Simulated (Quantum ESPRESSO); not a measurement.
# Angle-resolved view of the (111) face of bcc Li (12-atom slab), part 8 of 8

How far below the vacuum do the levels of the (111) face of bcc Li (12-atom slab) lie, and where along the normal do they sit?

Quantum ESPRESSO 7.5; DFT, LDA, plane waves, ultrasoft GBRV pseudopotentials, scalar-relativistic.

So far. Step 2 (The crystal that the slab is cut from: self-consistent …): The run ends at a pressure of -1.56 GPa. Step 4 (Projected DOS and spectra): At the Fermi level the DOS is 0.51 states/eV a cell, and on the broadened curves Li 2p holds 90 % of the total there.

### Step 9. Other settings: self-consistent run

Against step 6, at the same geometry, the cutoff, the density grid and the solver change.

This step: DFT, LDA, plane waves, ultrasoft GBRV pseudopotentials, scalar-relativistic; changed: diagonalization = "paro", ecutwfc = 30 (Quantum ESPRESSO 7.5).

Other settings are tried.

scf.in reads:

```
&control
  calculation = 'scf'
  prefix = 'pes'
  outdir = './tmp'
  pseudo_dir = './pp'
  tprnfor = .true.
/
&system
  ibrav = 0
  nat = 12
  ntyp = 1
  ecutwfc = 30.0
  ecutrho = 150.0
  occupations = 'smearing'
  nbnd = 35
  smearing = 'fd'
  degauss = 0.00367
/
&electrons
  conv_thr = 1.2e-08
  mixing_beta = 0.3
  electron_maxstep = 120
  mixing_mode = 'local-TF'
  diagonalization = 'paro'
/
ATOMIC_SPECIES
Li 6.9400 li_lda_v1.4.uspp.F.UPF
CELL_PARAMETERS angstrom
 4.962899560 0.000000000 0.000000000
 2.481449780 4.297995090 0.000000000
 0.000000000 0.000000000 24.143523710
ATOMIC_POSITIONS crystal
Li 0.000000000 0.000000000 0.723893440
Li 0.333333330 0.333333330 0.677872140
Li 0.666666670 0.666666670 0.649132780
Li 0.000000000 0.000000000 0.603535640
Li 0.333333330 0.333333330 0.562939090
Li 0.666666670 0.666666670 0.520979700
Li 0.000000000 0.000000000 0.479020300
Li 0.333333330 0.333333330 0.437060910
Li 0.666666670 0.666666670 0.396464360
Li 0.000000000 0.000000000 0.350867220
Li 0.333333330 0.333333330 0.322127860
Li 0.666666670 0.666666670 0.276106560
K_POINTS automatic
12 12 1 0 0 0
```

The run is started by

```bash
$ OMP_NUM_THREADS=1 mpirun -n 8 pw.x -nk 8 -in scf.in > scf.out
```

The program printed:

```text
[banner, memory and clock lines left out]
Program PWSCF v.7.5 starts

          URL

     Message from routine setup:
     using ibrav=0 with symmetry is DISCOURAGED, use correct ibrav instead

     G-vector sticks info

     bravais-lattice index     =            0
     lattice parameter (alat)  =       9.3785  a.u.
     unit-cell volume          =    3475.3509 (a.u.)^3
     number of atoms/cell      =           12
     number of atomic types    =            1
     number of electrons       =        36.00
     number of Kohn-Sham states=           35
     kinetic-energy cutoff     =      30.0000  Ry
     charge density cutoff     =     150.0000  Ry
     scf convergence threshold =      1.2E-08
     mixing beta               =       0.3000
     number of iterations used =            8  local-TF  mixing
     Exchange-correlation=  SLA  PZ   NOGX NOGC
                           (   1   1   0   0   0   0   0)

     celldm(1)=   9.378521  celldm(2)=   0.000000  celldm(3)=   0.000000
     celldm(4)=   0.000000  celldm(5)=   0.000000  celldm(6)=   0.000000

     crystal axes: (cart. coord. in units of alat)
               a(1) = (   1.000000   0.000000   0.000000 )
               a(2) = (   0.500000   0.866025   0.000000 )
               a(3) = (   0.000000   0.000000   4.864802 )

     reciprocal axes: (cart. coord. in units 2 pi/alat)
               b(1) = (  1.000000 -0.577351  0.000000 )
               b(2) = (  0.000000  1.154701  0.000000 )
               b(3) = (  0.000000  0.000000  0.205558 )

     PseudoPot. # 1 for Li read from file:
     ./pp/li_lda_v1.4.uspp.F.UPF
     Pseudo is Ultrasoft, Zval =  3.0
     Generated by new atomic code, or converted to UPF format
     Using radial grid of  751 points,  5 beta functions with:
                l(1) =   0
                l(2) =   0
                l(3) =   0
                l(4) =   1
                l(5) =   1
     Q(r) pseudized with 10 coefficients,  rinner =    1.150   1.150   1.150

     atomic species   valence    mass     pseudopotential
     Li                3.00     6.94000     Li( 1.00)

     12 Sym. Ops., with inversion, found ( 6 have fractional translation)

   Cartesian axes

     site n.     atom                  positions (alat units)
         1        Li     tau(   1) = (   0.0000000   0.0000000   3.5215983  )
         2        Li     tau(   2) = (   0.5000000   0.2886750   3.2977137  )
         3        Li     tau(   3) = (   1.0000000   0.5773500   3.1579024  )
         4        Li     tau(   4) = (   0.0000000   0.0000000   2.9360814  )
         5        Li     tau(   5) = (   0.5000000   0.2886750   2.7385872  )
         6        Li     tau(   6) = (   1.0000000   0.5773500   2.5344631  )
         7        Li     tau(   7) = (   0.0000000   0.0000000   2.3303389  )
         8        Li     tau(   8) = (   0.5000000   0.2886750   2.1262148  )
         9        Li     tau(   9) = (   1.0000000   0.5773500   1.9287206  )
        10        Li     tau(  10) = (   0.0000000   0.0000000   1.7068996  )
        11        Li     tau(  11) = (   0.5000000   0.2886750   1.5670883  )
        12        Li     tau(  12) = (   1.0000000   0.5773500   1.3432037  )

     number of k points=    19  Fermi-Dirac smearing, width (Ry)=  0.0037
                       cart. coord. in units 2pi/alat
        k(    1) = (   0.0000000   0.0000000   0.0000000), wk =   0.0138889
        k(    2) = (   0.0000000   0.0962251   0.0000000), wk =   0.0833333
        k(    3) = (   0.0000000   0.1924502   0.0000000), wk =   0.0833333
        k(    4) = (   0.0000000   0.2886753   0.0000000), wk =   0.0833333
        k(    5) = (   0.0000000   0.3849004   0.0000000), wk =   0.0833333
        k(    6) = (   0.0000000   0.4811254   0.0000000), wk =   0.0833333
        k(    7) = (   0.0000000  -0.5773505   0.0000000), wk =   0.0416667
        k(    8) = (   0.0833333   0.1443376   0.0000000), wk =   0.0833333
        k(    9) = (   0.0833333   0.2405627   0.0000000), wk =   0.1666667
        k(   10) = (   0.0833333   0.3367878   0.0000000), wk =   0.1666667
        k(   11) = (   0.0833333   0.4330129   0.0000000), wk =   0.1666667
        k(   12) = (   0.0833333  -0.6254631   0.0000000), wk =   0.1666667
        k(   13) = (   0.1666667   0.2886753   0.0000000), wk =   0.0833333
        k(   14) = (   0.1666667   0.3849004   0.0000000), wk =   0.1666667
        k(   15) = (   0.1666667  -0.6735756   0.0000000), wk =   0.1666667
        k(   16) = (   0.1666667  -0.5773505   0.0000000), wk =   0.0833333
        k(   17) = (   0.2500000  -0.7216882   0.0000000), wk =   0.0833333
        k(   18) = (   0.2500000  -0.6254631   0.0000000), wk =   0.1666667
        k(   19) = (   0.3333333  -0.5773505   0.0000000), wk =   0.0277778

     Dense  grid:   107841 G-vectors     FFT dimensions: (  45,  45, 180)

     Smooth grid:    77247 G-vectors     FFT dimensions: (  36,  36, 160)

     Initial potential from superposition of free atoms

     starting charge      30.5910, renormalised to      36.0000

     negative rho (up, down):  2.530E-04 0.000E+00
     Starting wfcs are   60 randomized atomic wfcs

     per-process dynamical memory:    90.8 Mb

     Self-consistent Calculation

     iteration #  1     ecut=    30.00 Ry     beta= 0.30
     ParO style diagonalization
     ethr =  1.00E-02,  avg # of iterations =  8.2

     negative rho (up, down):  2.069E-05 0.000E+00

     total energy              =    -172.31432018 Ry
     estimated scf accuracy    <       2.31134442 Ry

     iteration #  2     ecut=    30.00 Ry     beta= 0.30
     ParO style diagonalization
     ethr =  6.42E-03,  avg # of iterations =  2.1

     negative rho (up, down):  8.597E-05 0.000E+00

     total energy              =    -171.33329323 Ry
     estimated scf accuracy    <       1.44360049 Ry

     iteration #  3     ecut=    30.00 Ry     beta= 0.30
     ParO style diagonalization
     ethr =  4.01E-03,  avg # of iterations =  4.4

     negative rho (up, down):  3.850E-03 0.000E+00

     total energy              =    -171.40858333 Ry
     estimated scf accuracy    <       0.13099914 Ry

     iteration #  4     ecut=    30.00 Ry     beta= 0.30
     ParO style diagonalization
     ethr =  3.64E-04,  avg # of iterations =  5.7

     negative rho (up, down):  4.005E-03 0.000E+00

     total energy              =    -171.40962905 Ry
     estimated scf accuracy    <       0.01149559 Ry

     iteration #  5     ecut=    30.00 Ry     beta= 0.30
     ParO style diagonalization
     ethr =  3.19E-05,  avg # of iterations =  4.6

     negative rho (up, down):  4.369E-03 0.000E+00

[...]
iteration #  8     ecut=    30.00 Ry     beta= 0.30
     ParO style diagonalization
     ethr =  2.85E-07,  avg # of iterations =  9.4

     negative rho (up, down):  1.333E-03 0.000E+00

     total energy              =    -171.41004649 Ry
     estimated scf accuracy    <       0.00002096 Ry

     iteration #  9     ecut=    30.00 Ry     beta= 0.30
     ParO style diagonalization
     ethr =  5.82E-08,  avg # of iterations = 10.5

     negative rho (up, down):  4.006E-04 0.000E+00

     total energy              =    -171.41002535 Ry
     estimated scf accuracy    <       0.00001782 Ry

     iteration # 10     ecut=    30.00 Ry     beta= 0.30
     ParO style diagonalization
     ethr =  4.95E-08,  avg # of iterations = 10.6

     negative rho (up, down):  1.066E-05 0.000E+00

     total energy              =    -171.41002356 Ry
     estimated scf accuracy    <       0.00000127 Ry

     iteration # 11     ecut=    30.00 Ry     beta= 0.30
     ParO style diagonalization
     ethr =  3.52E-09,  avg # of iterations = 11.6

     negative rho (up, down):  5.244E-06 0.000E+00

     total energy              =    -171.41002381 Ry
     estimated scf accuracy    <       0.00000004 Ry

     iteration # 12     ecut=    30.00 Ry     beta= 0.30
     ParO style diagonalization
     ethr =  1.07E-10,  avg # of iterations = 11.9

     negative rho (up, down):  3.570E-07 0.000E+00

     total energy              =    -171.41002398 Ry
     estimated scf accuracy    <       0.00000002 Ry

     iteration # 13     ecut=    30.00 Ry     beta= 0.30
     ParO style diagonalization
     ethr =  4.21E-11,  avg # of iterations = 12.0

     End of self-consistent calculation

          k = 0.0000 0.0000 0.0000 (  9649 PWs)   bands (ev):

   -47.8131 -47.8131 -47.0486 -47.0485 -46.8090 -46.8062 -46.8056 -46.8040
   -46.7902 -46.7815 -46.6656 -46.6652  -4.3897  -3.9878  -3.2282  -2.2892
    -1.3343  -0.2479   0.7298   1.1949   1.1949   1.3089   1.3089   1.6228
     1.6228   1.7370   1.8056   1.8056   1.9146   2.6081   2.6081   2.7130
     2.7130   3.2037   3.4928

          k = 0.0000 0.0962 0.0000 (  9628 PWs)   bands (ev):

   -47.8130 -47.8129 -47.0484 -47.0484 -46.8094 -46.8060 -46.8053 -46.8037
   -46.7901 -46.7814 -46.6654 -46.6652  -4.3479  -3.9460  -3.1857  -2.2452
    -1.2912  -0.2136   0.5271   0.6499   0.7331   0.9841   1.1012   1.6974
     1.8132   1.8449   1.9610   2.0662   2.0755   2.3063   2.4566   3.0018
     3.1934   3.3034   3.3841

          k = 0.0000 0.1925 0.0000 (  9608 PWs)   bands (ev):

   -47.8129 -47.8129 -47.0484 -47.0483 -46.8091 -46.8060 -46.8051 -46.8034
   -46.7899 -46.7820 -46.6654 -46.6652  -4.2221  -3.8204  -3.0582  -2.1138
    -1.1639  -0.2620  -0.1124   0.1482   0.1552   0.6145   0.8075   1.1902
     1.5866   1.7980   2.0275   2.1270   2.5072   2.5742   2.7691   2.9469
     3.2303   3.2876   3.5318

          k = 0.0000 0.2887 0.0000 (  9648 PWs)   bands (ev):

   -47.8132 -47.8131 -47.0486 -47.0485 -46.8087 -46.8062 -46.8054 -46.8036
   -46.7899 -46.7833 -46.6658 -46.6656  -4.0122  -3.6109  -2.8462  -1.8967
    -1.0142  -0.9543  -0.6089  -0.2312  -0.0914   0.2317   0.4263   1.0906
     1.2128   1.5247   1.9900   2.2167   2.4493   2.5698   2.5943   3.0429
     3.2703   3.5884   3.7247

          k = 0.0000 0.3849 0.0000 (  9646 PWs)   bands (ev):

[...]
3.1337   3.4026   3.7901

          k = 0.0000 0.4811 0.0000 (  9646 PWs)   bands (ev):

[...]
3.2677   3.5049   3.6648

          k = 0.0000-0.5774 0.0000 (  9646 PWs)   bands (ev):

[...]
3.1639   3.5904   3.6202

          k = 0.0833 0.1443 0.0000 (  9597 PWs)   bands (ev):

[...]
2.8602   3.4848   3.5403

          k = 0.0833 0.2406 0.0000 (  9622 PWs)   bands (ev):

[...]
3.2634   3.4698   3.5382

          k = 0.0833 0.3368 0.0000 (  9652 PWs)   bands (ev):

[...]
3.3826   3.4756   3.8475

          k = 0.0833 0.4330 0.0000 (  9658 PWs)   bands (ev):

[...]
3.3178   3.3716   3.6040

          k = 0.0833-0.6255 0.0000 (  9666 PWs)   bands (ev):

[...]
3.2454   3.4676   3.7338

          k = 0.1667 0.2887 0.0000 (  9644 PWs)   bands (ev):

[...]
3.2105   3.4344   3.5665

          k = 0.1667 0.3849 0.0000 (  9650 PWs)   bands (ev):

[...]
3.3849   3.6613   3.9267

          k = 0.1667-0.6736 0.0000 (  9650 PWs)   bands (ev):

[...]
3.4675   3.6662   3.7250

          k = 0.1667-0.5774 0.0000 (  9648 PWs)   bands (ev):

[...]
3.4298   3.7907   3.8024

          k = 0.2500-0.7217 0.0000 (  9646 PWs)   bands (ev):

[...]
3.5313   3.9079   3.9508

          k = 0.2500-0.6255 0.0000 (  9646 PWs)   bands (ev):

   -47.8132 -47.8132 -47.0486 -47.0484 -46.8067 -46.8061 -46.8059 -46.8037
   -46.7882 -46.7867 -46.6659 -46.6659  -2.8432  -2.4514  -2.3429  -1.9664
    -1.8702  -1.6665  -1.4610  -1.1601  -0.7565  -0.6314  -0.2723   0.2227
     0.3718   1.2653   1.3970   2.5466   2.8205   3.0701   3.3540   3.6186
     3.7959   3.9124   4.0492

          k = 0.3333-0.5774 0.0000 (  9618 PWs)   bands (ev):

   -47.8130 -47.8130 -47.0486 -47.0481 -46.8064 -46.8058 -46.8058 -46.8035
   -46.7873 -46.7873 -46.6657 -46.6657  -2.3979  -2.3979  -2.3951  -1.9994
    -1.9994  -1.9776  -1.2127  -1.2127  -1.1745  -0.3502  -0.3502  -0.0154
     0.3499   1.3010   1.3010   2.6681   2.6681   3.1241   3.5929   3.5929
     3.6424   4.2640   4.5544

     the Fermi energy is    -1.0749 ev

!    total energy              =    -171.41002404 Ry
     estimated scf accuracy    <          1.8E-09 Ry
     smearing contrib. (-TS)   =      -0.00362329 Ry
     internal energy E=F+TS    =    -171.40640075 Ry

     The total energy is F=E-TS. E is the sum of the following terms:
     one-electron contribution =    -540.44573962 Ry
     hartree contribution      =     252.58320104 Ry
     xc contribution           =     -37.87550166 Ry
     ewald contribution        =     154.33163949 Ry

     convergence has been achieved in  13 iterations

     Forces acting on atoms (cartesian axes, Ry/au):

     atom    1 type  1   force =    -0.00000000    0.00000000   -0.00185138
     atom    2 type  1   force =     0.00000000    0.00000000   -0.00000151
     atom    3 type  1   force =     0.00000000    0.00000000   -0.00155633
     atom    4 type  1   force =    -0.00000000   -0.00000000    0.00125020
     atom    5 type  1   force =    -0.00000000   -0.00000000   -0.00602230
     atom    6 type  1   force =     0.00000000    0.00000000    0.00215503
     atom    7 type  1   force =    -0.00000000    0.00000000   -0.00215503
     atom    8 type  1   force =    -0.00000000   -0.00000000    0.00602230
     atom    9 type  1   force =     0.00000000   -0.00000000   -0.00125020
     atom   10 type  1   force =    -0.00000000    0.00000000    0.00155633
     atom   11 type  1   force =     0.00000000    0.00000000    0.00000151
     atom   12 type  1   force =     0.00000000    0.00000000    0.00185138

     Total force =     0.009831     Total SCF correction =     0.000028

     XML data file, charge density, pseudopotentials, collected wavefunctions

                                        0.00s GPU  (     831 calls)

Note: The following floating-point exceptions are signalling: IEEE_UNDERFLOW_FLAG
Note: The following floating-point exceptions are signalling: IEEE_UNDERFLOW_FLAG
Note: The following floating-point exceptions are signalling: IEEE_UNDERFLOW_FLAG
Note: The following floating-point exceptions are signalling: IEEE_UNDERFLOW_FLAG
Note: The following floating-point exceptions are signalling: IEEE_UNDERFLOW_FLAG
Note: The following floating-point exceptions are signalling: IEEE_UNDERFLOW_FLAG
Note: The following floating-point exceptions are signalling: IEEE_UNDERFLOW_FLAG
Note: The following floating-point exceptions are signalling: IEEE_UNDERFLOW_FLAG
```

It took 2.7 min on 8 MPI ranks of Arm Neoverse N1, shared host.

Residual by cycle:

cycle, log10 residual and a bar from the least value:
```
        1        1.5 ##############################
        2        1.3 #############################
        3        0.3 ##########################
        4       -0.8 ######################
        5       -1.6 ####################
        6       -2.5 #################
        8       -3.5 #############
        9       -3.6 #############
       10       -4.8 #########
       11       -6.3 ####
       12       -6.6 ###
       13       -7.6
```

The run finished with changed settings (diagonalization = "paro" and ecutwfc = 30); it serves as a test.

### Step 10. Other settings: planar potential

pp.x writes the bare plus Hartree potential and average.x takes its planar mean, whose flat part in the vacuum is the vacuum level.

pp.in reads:

```
&inputpp
  prefix = 'pes'
  outdir = './tmp'
  filplot = 'v.dat'
  plot_num = 11
/
```

average.in reads:

```
1
v.dat
1.0
400
3
3.779
```

The run is started by

```bash
$ OMP_NUM_THREADS=1 pp.x -in pp.in > pp.out
$ OMP_NUM_THREADS=1 average.x < average.in > average.out
```

The program printed:

```text
[banner, memory and clock lines left out]
Program POST-PROC v.7.5 starts

          URL

     ./tmp/pes.save/

     IMPORTANT: XC functional enforced from input :
     Exchange-correlation= PZ
                           (   1   1   0   0   0   0   0)
     Any further DFT definition will be discarded
     Please, verify this is what you really want

     G-vector sticks info

     Calling punch_plot, plot_num =  11
     Writing data to file  v.dat
     Message from routine chdens:
     namelist plot not found or invalid, exiting
```

It took 1.9 s on 1 MPI rank.

The run finished with changed settings (diagonalization = "paro" and ecutwfc = 30); it serves as a test.

### Step 11. Results

| Quantity | Value |
| --- | --- |
| work function | 3.00 eV |
| states held at the top | 2.38 eV at K (45 % on each face) |

What this shows: The Fermi level of the (111) face of bcc Li (12-atom slab) lies 3.00 eV below the vacuum. 1 level of weight over 0.3 between −3.0 and 3.0 eV at the labelled points keeps to the outer layers (over 36 % in the top region, under 6 % in the middle), as surface states do; it lies at 2.38 eV (K), an empty state that only inverse or two-photon photoemission would see. The slab's own atoms span 10.8 Å, so bulk bands appear as a few quantum-well levels, and states of the two faces can mix.

[Logs are printed without paths, hosts, clocks, repeated set-up lines and the standing remarks that a program may print on its own settings, such as how far it seeks lower states.]

[Hosts, paths, dates, database ids (printed as entryN), source tags and the programs' standing remarks are cut or masked in the printed files.]

[Maps of the electrostatic potential energy from the unnamed code leave out the sawtooth potential of an applied field or a dipole correction, so their vacuum need not be flat; work functions include it.]
